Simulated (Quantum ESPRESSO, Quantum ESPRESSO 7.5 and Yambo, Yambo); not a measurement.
**Beyond one shot: TiO2 (Rutile)**

Wanted: G0W0 and self-consistent gaps of TiO2 (Rutile).

Program: Quantum ESPRESSO 7.5 and Yambo 5.3.0. Level of theory: PBE and many-body steps on it, plane waves. Results are calculated unless marked as measured.

**Experimental background.**

- Gap 3.03 eV: direct gap, E perpendicular to c; optical experiment; 1.6 K; bulk crystal (literature value) (quoted in “Shallow Valence Band of Rutile GeO2 and P-type Doping”, 2020, arxiv:2011.08928).

- Gap 3.28 eV: optical bandgap after anatase to rutile transformation; spectroscopic ellipsometry; film (polycrystalline sol-gel film on Si(100), annealed at high temperature below 800 °C) (“Photocatalytic Performance of Sol-Gel Prepared TiO2 Thin Films Annealed at Various Temperatures”, 2023, pmc:10419699).

- Gap 3.09 ± 0.06 eV: optical gap from Tauc plot assuming indirect allowed transition; UV/vis diffuse reflectance, Kubelka-Munk and Tauc analysis; film (30 nm ALD shell on quartz particles, grown at 200 C, annealed in air at 500 C; rutile-rich with some anatase) on SiO2 (quartz particles) (“Defect-Mediated Crystallization of the Particulate TiO2 Photocatalyst Grown by Atomic Layer Deposition”, 2024, pmc:11726664).

- Gap 3.05 eV: band gap; bulk crystal (literature experimental value) (quoted in “Hydrogen related defects in titanium dioxide at the interface to palladium”, 2021, arxiv:2112.05953).

Most raw output is cut from this account.

## 1. Set-up

Symmetry: P4_2/mnm, No. 136, tetragonal system. Conventional cell: a = 4.592 Å, b = 4.592 Å, c = 2.957 Å, α = 90.00°, β = 90.00°, γ = 90.00°. Nearest to Ti lie 6 O at 1.95 to 1.98 Å. Nearest to O lie 3 Ti at 1.95 to 1.98 Å. Farther neighbours and most contacts between anions are not listed.

Coordinates:

```cif
data_structure
_symmetry_space_group_name_H-M 'P 1'
_symmetry_Int_Tables_number 1
_cell_length_a 4.5922
_cell_length_b 4.5922
_cell_length_c 2.9574
_cell_angle_alpha 90.000
_cell_angle_beta 90.000
_cell_angle_gamma 90.000
_cell_volume 62.37
loop_
_atom_site_label
_atom_site_type_symbol
_atom_site_fract_x
_atom_site_fract_y
_atom_site_fract_z
_atom_site_occupancy
Ti1 Ti 0.00000 0.00000 0.00000 1
Ti2 Ti 0.50000 0.50000 0.50000 1
O3 O 0.30496 0.30496 0.00000 1
O4 O 0.19504 0.80496 0.50000 1
O5 O 0.69504 0.69504 0.00000 1
O6 O 0.80496 0.19504 0.50000 1
```

The cell and positions come from the Crystallography Open Database and are kept as given unless a step says otherwise.

## 2. Empty states on the mesh, 4×4×4 mesh, 89 bands

This step: Quantum ESPRESSO 7.5; DFT, PBE, plane waves, norm-conserving pseudopotentials.

The sums over transitions need many empty states on a uniform mesh; this step solves for them.

pw.in

```
&control
  calculation = 'nscf'
  prefix = 'x'
  outdir = 'o'
  pseudo_dir = 'pseudo'
/
&system
  ibrav = 0
  nat = 6
  ntyp = 2
  ecutwfc = 76.0
  nbnd = 89
  force_symmorphic = .true.
/
&electrons
  conv_thr = 1e-9
  electron_maxstep = 80
  diago_full_acc = .true.
  diago_thr_init = 5e-6
/
ATOMIC_SPECIES
  Ti 47.867 Ti.upf
  O 15.999 O.upf
CELL_PARAMETERS angstrom
  4.5922000000 0.0000000000 0.0000000000
  0.0000000000 4.5922000000 0.0000000000
  0.0000000000 0.0000000000 2.9574000000
ATOMIC_POSITIONS crystal
  Ti 0.0000000000 0.0000000000 0.0000000000
  Ti 0.5000000000 0.5000000000 0.5000000000
  O 0.3049600000 0.3049600000 0.0000000000
  O 0.1950400000 0.8049600000 0.5000000000
  O 0.6950400000 0.6950400000 0.0000000000
  O 0.8049600000 0.1950400000 0.5000000000
K_POINTS automatic
  4 4 4 0 0 0
```

Started as:

```sh
OMP_NUM_THREADS=1 mpirun -n 4 pw.x -nk 4 -in pw.in > pw.out
```

Run time: 14 s. Hardware: 4 MPI ranks of Arm Neoverse V2, shared host; peak memory 0.36 GiB; 56 s of CPU time.

Numbers from this step:

```
gap                                                           : 1.917 eV
k of the valence top                                          : 0, 0, 0
k of the conduction bottom                                    : 0, 0, 0
least direct gap                                              : 1.917 eV
k points computed                                             : 21
lowest point of the top converged band, above the valence top : 49.38 eV
```

On this mesh the gap is 1.917 eV.

The density comes from a self-consistent run that is not shown.

## 3. Conversion and set-up

This step: Yambo 5.3.0; conversion and set-up on PBE, plane waves, norm-conserving pseudopotentials.

The states are converted to the many-body program's format and the q mesh is built.

Started as:

```sh
(cd o/x.save; p2y > p2y.log; mv SAVE ../..); yambo > setup.log
```

## 4. G0W0

Now the one-shot GW correction: screening in the RPA, then the self-energy of the levels asked for.

This step: G0W0 on PBE, plane waves, norm-conserving pseudopotentials.

gw1.in

```
HF_and_locXC
gw0
dyson
ppa
em1d
rim_cut
RandQpts= 1000000
RandGvec= 1 RL
EXXRLvcs= 76 Ry
VXCRLvcs= 304 Ry
Chimod= "HARTREE"
% BndsRnXp
 1 | 89 |
%
NGsBlkXp= 7 Ry
% LongDrXp
 1 | 1 | 1 |
%
% GbndRnge
 1 | 89 |
%
DysSolver= "n"
ExtendOut
PPAPntXp= 27.21138 eV
% QPkrange
 1 | 21 | 15 | 32 |
%
```

Started as:

```sh
OMP_NUM_THREADS=1 mpirun -n 4 yambo -F gw1.in -J gw1 -C gw1 > gw1.log
```

Numbers from this step:

- G0W0 gap on the mesh: 3.317 eV
- starting gap on the mesh: 1.917 eV
- k of the valence top: 0, 0, 0
- k of the conduction bottom: 0, -0.5, -0.5
- least direct G0W0 gap on the computed points: 3.401 eV
- Z at the valence top: 0.7620
- Z at the conduction bottom: 0.7723

The gap on the mesh goes from 1.92 eV to 3.32 eV, a correction of +1.40 eV.

## 5. evGW0, cycle 1

This step: evGW0 on PBE, plane waves, norm-conserving pseudopotentials.

gw2.in, as its differences from gw1.in of step 4:

```diff
@@ -27 +27,2 @@
 %
+GfnQPdb= "E < ./gw1/ndb.QP"
```

Started as:

```sh
OMP_NUM_THREADS=1 mpirun -n 4 yambo -F gw2.in -J gw2,gw1_W -C gw2 > gw2.log
```

Numbers from this step:

```
quasiparticle gap on the mesh                         : 3.600 eV
gap of the density functional on the mesh             : 1.917 eV
k of the valence top                                  : 0, 0, 0
k of the conduction bottom                            : 0, -0.5, -0.5
least direct quasiparticle gap on the computed points : 3.703 eV
Z at the valence top                                  : 0.7670
Z at the conduction bottom                            : 0.7923
```

Against G0W0 in Yambo (4×4×4 mesh, 89 bands, screening to 95.2 eV, Godby-Needs plasmon pole), the gap moves by +0.282 eV.

The program's own table gives 3.883 eV, which is too large where the input levels are shifted: this version takes Σc at the unshifted level E₀, yet steps from the shifted one. The value above is the Newton step from E₀, E₀ + Z(Σc + Σx − Vxc), rebuilt from the printed columns.

## 6. evGW0, cycle 2

The corrected levels of the last cycle go back in.

gw3.in, as its differences from gw2.in of step 5:

```diff
@@ -27,2 +27,2 @@
 %
-GfnQPdb= "E < ./gw1/ndb.QP"
+GfnQPdb= "E < ./gw2_fix/ndb.QP"
```

Started as:

```sh
OMP_NUM_THREADS=1 mpirun -n 4 yambo -F gw3.in -J gw3,gw1_W -C gw3 > gw3.log
```

This step gave:

| Property | Result |
| --- | --- |
| quasiparticle gap on the mesh | 3.657 eV |
| gap of the density functional on the mesh | 1.917 eV |
| k of the valence top | 0, 0, 0 |
| k of the conduction bottom | 0, -0.5, -0.5 |
| least direct quasiparticle gap on the computed points | 3.762 eV |

Against the cycle before, the gap moves by +0.057 eV.

The program's own table gives 3.993 eV, which is too large where the input levels are shifted: this version takes Σc at the unshifted level E₀, yet steps from the shifted one. The value above is the Newton step from E₀, E₀ + Z(Σc + Σx − Vxc), rebuilt from the printed columns.

## 7. evGW0, cycle 3

gw4.in, as its differences from gw3.in of step 6:

```diff
@@ -27,2 +27,2 @@
 %
-GfnQPdb= "E < ./gw2_fix/ndb.QP"
+GfnQPdb= "E < ./gw3_fix/ndb.QP"
```

Started as:

```sh
OMP_NUM_THREADS=1 mpirun -n 4 yambo -F gw4.in -J gw4,gw1_W -C gw4 > gw4.log
```

Numbers from this step:

- quasiparticle gap on the mesh: 3.668 eV
- gap of the density functional on the mesh: 1.917 eV
- k of the valence top: 0, 0, 0
- k of the conduction bottom: 0, -0.5, -0.5
- least direct quasiparticle gap on the computed points: 3.773 eV

Against the cycle before, the gap moves by +0.011 eV.

The program's own table gives 4.014 eV, which is too large where the input levels are shifted: this version takes Σc at the unshifted level E₀, yet steps from the shifted one. The value above is the Newton step from E₀, E₀ + Z(Σc + Σx − Vxc), rebuilt from the printed columns.

## 8. evGW0, cycle 4

gw5.in, as its differences from gw4.in of step 7:

```diff
@@ -27,2 +27,2 @@
 %
-GfnQPdb= "E < ./gw3_fix/ndb.QP"
+GfnQPdb= "E < ./gw4_fix/ndb.QP"
```

Started as:

```sh
OMP_NUM_THREADS=1 mpirun -n 4 yambo -F gw5.in -J gw5,gw1_W -C gw5 > gw5.log
```

Numbers from this step:

```
quasiparticle gap on the mesh                         : 3.670 eV
gap of the density functional on the mesh             : 1.917 eV
k of the valence top                                  : 0, 0, 0
k of the conduction bottom                            : 0, -0.5, -0.5
least direct quasiparticle gap on the computed points : 3.776 eV
```

Against the cycle before, the gap moves by +0.002 eV.

The program's own table gives 4.018 eV, which is too large where the input levels are shifted: this version takes Σc at the unshifted level E₀, yet steps from the shifted one. The value above is the Newton step from E₀, E₀ + Z(Σc + Σx − Vxc), rebuilt from the printed columns.

## 9. evGW, cycle 1

This step: evGW on PBE, plane waves, norm-conserving pseudopotentials.

gw6.in, as its differences from gw5.in of step 8:

```diff
@@ -27,2 +27,3 @@
 %
-GfnQPdb= "E < ./gw4_fix/ndb.QP"
+GfnQPdb= "E < ./gw1/ndb.QP"
+XfnQPdb= "E < ./gw1/ndb.QP"
```

Started as:

```sh
OMP_NUM_THREADS=1 mpirun -n 4 yambo -F gw6.in -J gw6 -C gw6 > gw6.log
```

This step gave:

* quasiparticle gap on the mesh: 4.035 eV
* gap of the density functional on the mesh: 1.917 eV
* k of the valence top: 0, 0, 0
* k of the conduction bottom: 0, -0.5, -0.5
* least direct quasiparticle gap on the computed points: 4.143 eV

Against G0W0 in Yambo (4×4×4 mesh, 89 bands, screening to 95.2 eV, Godby-Needs plasmon pole), the gap moves by +0.718 eV.

The program's own table gives 4.292 eV, which is too large where the input levels are shifted: this version takes Σc at the unshifted level E₀, yet steps from the shifted one. The value above is the Newton step from E₀, E₀ + Z(Σc + Σx − Vxc), rebuilt from the printed columns.

## 10. evGW, cycle 2

gw7.in, as its differences from gw6.in of step 9:

```diff
@@ -27,3 +27,3 @@
 %
-GfnQPdb= "E < ./gw1/ndb.QP"
-XfnQPdb= "E < ./gw1/ndb.QP"
+GfnQPdb= "E < ./gw6_fix/ndb.QP"
+XfnQPdb= "E < ./gw6_fix/ndb.QP"
```

Started as:

```sh
OMP_NUM_THREADS=1 mpirun -n 4 yambo -F gw7.in -J gw7 -C gw7 > gw7.log
```

This step gave:

```
quasiparticle gap on the mesh                         : 4.339 eV
gap of the density functional on the mesh             : 1.917 eV
k of the valence top                                  : 0, 0, 0
k of the conduction bottom                            : 0, -0.5, -0.5
least direct quasiparticle gap on the computed points : 4.452 eV
```

Against the cycle before, the gap moves by +0.304 eV.

The program's own table gives 4.703 eV, which is too large where the input levels are shifted: this version takes Σc at the unshifted level E₀, yet steps from the shifted one. The value above is the Newton step from E₀, E₀ + Z(Σc + Σx − Vxc), rebuilt from the printed columns.

## 11. evGW, cycle 3

gw8.in, as its differences from gw7.in of step 10:

```diff
@@ -27,3 +27,3 @@
 %
-GfnQPdb= "E < ./gw6_fix/ndb.QP"
-XfnQPdb= "E < ./gw6_fix/ndb.QP"
+GfnQPdb= "E < ./gw7_fix/ndb.QP"
+XfnQPdb= "E < ./gw7_fix/ndb.QP"
```

Started as:

```sh
OMP_NUM_THREADS=1 mpirun -n 4 yambo -F gw8.in -J gw8 -C gw8 > gw8.log
```

Numbers from this step:

```yaml
quasiparticle_gap_on_the_mesh: 4.457 eV
gap_of_the_density_functional_on_the_mesh: 1.917 eV
k_of_the_valence_top: 0, 0, 0
k_of_the_conduction_bottom: 0, -0.5, -0.5
least_direct_quasiparticle_gap_on_the_computed_points: 4.571 eV
```

Against the cycle before, the gap moves by +0.118 eV.

The program's own table gives 4.861 eV, which is too large where the input levels are shifted: this version takes Σc at the unshifted level E₀, yet steps from the shifted one. The value above is the Newton step from E₀, E₀ + Z(Σc + Σx − Vxc), rebuilt from the printed columns.

## 12. The runs together

| run | mesh | bands | screening cutoff (eV) | DFT gap (eV) | gap on the mesh (eV) | direct (eV) |
| --- | --- | --- | --- | --- | --- | --- |
| G0W0 | 4×4×4 | 89 | 95.2 | 1.917 | 3.317 | 3.401 |
| evGW0, cycle 1 | 4×4×4 | 89 | 95.2 | 1.917 | 3.600 | 3.703 |
| evGW0, cycle 2 | 4×4×4 | 89 | 95.2 | 1.917 | 3.657 | 3.762 |
| evGW0, cycle 3 | 4×4×4 | 89 | 95.2 | 1.917 | 3.668 | 3.773 |
| evGW0, cycle 4 | 4×4×4 | 89 | 95.2 | 1.917 | 3.670 | 3.776 |
| evGW, cycle 1 | 4×4×4 | 89 | 95.2 | 1.917 | 4.035 | 4.143 |
| evGW, cycle 2 | 4×4×4 | 89 | 95.2 | 1.917 | 4.339 | 4.452 |
| evGW, cycle 3 | 4×4×4 | 89 | 95.2 | 1.917 | 4.457 | 4.571 |

## 13. What came out

```yaml
g0w0: 3.317 eV
evgw0_cycle_1: 3.600 eV
evgw0_cycle_2: 3.657 eV
evgw0_cycle_3: 3.668 eV
evgw0_cycle_4: 3.670 eV
evgw_cycle_1: 4.035 eV
evgw_cycle_2: 4.339 eV
evgw_cycle_3: 4.457 eV
known_limits: not at the basis limit; coarse k mesh
```

In words: evGW0 ends at 3.67 eV, +0.35 eV from G0W0, after 4 cycles; the last moved the gap by 0.002 eV. evGW ends at 4.46 eV, +1.14 eV from G0W0, after 3 cycles; the last moved the gap by 0.118 eV, so the loop had not settled. Against experiment, by evGW, cycle 3: the direct gap of 4.57 eV lies +1.54 eV from the measured 3.03 eV (direct, 1.6 K, quoted 2020); the gap of 4.46 eV lies +1.18 eV from the measured 3.28 eV (optical, 2023); the gap of 4.46 eV lies +1.37 eV from the measured 3.09 ± 0.06 eV (indirect, on SiO2 (quartz particles), 2024); the gap of 4.46 eV lies +1.41 eV from the measured 3.05 eV (kind not stated, quoted 2021). An exciton line or allowed optical edge lies below the quasiparticle gap by the binding energy; a forbidden edge can push the onset above it. These are gaps on the mesh, at modest bands and cutoff. The calculation has static nuclei and no excitons; a measured gap holds zero-point and thermal motion, which mostly lowers it. Bands and cutoff are finite, so the gap is not at the basis limit. The miss can reach some tenths of an eV and take either sign; the mesh is an error of its own. The 4×4×4 mesh is coarse for this cell, which bears on the long-range parts of exchange and screening.

[Paths, hosts, dates, memory and timing lines, banners, echoed tables and standing remarks are left out of the program output.]

[Logs are printed without paths, hosts, clocks, repeated set-up lines and the standing remarks that a program may print on its own settings, such as how far it seeks lower states.]

[Runs of the session that timed out or met a known fault of the program may be left out.]

[Hosts, paths, dates, database ids (printed as entryN), source tags and the programs' standing remarks are cut or masked in the printed files.]
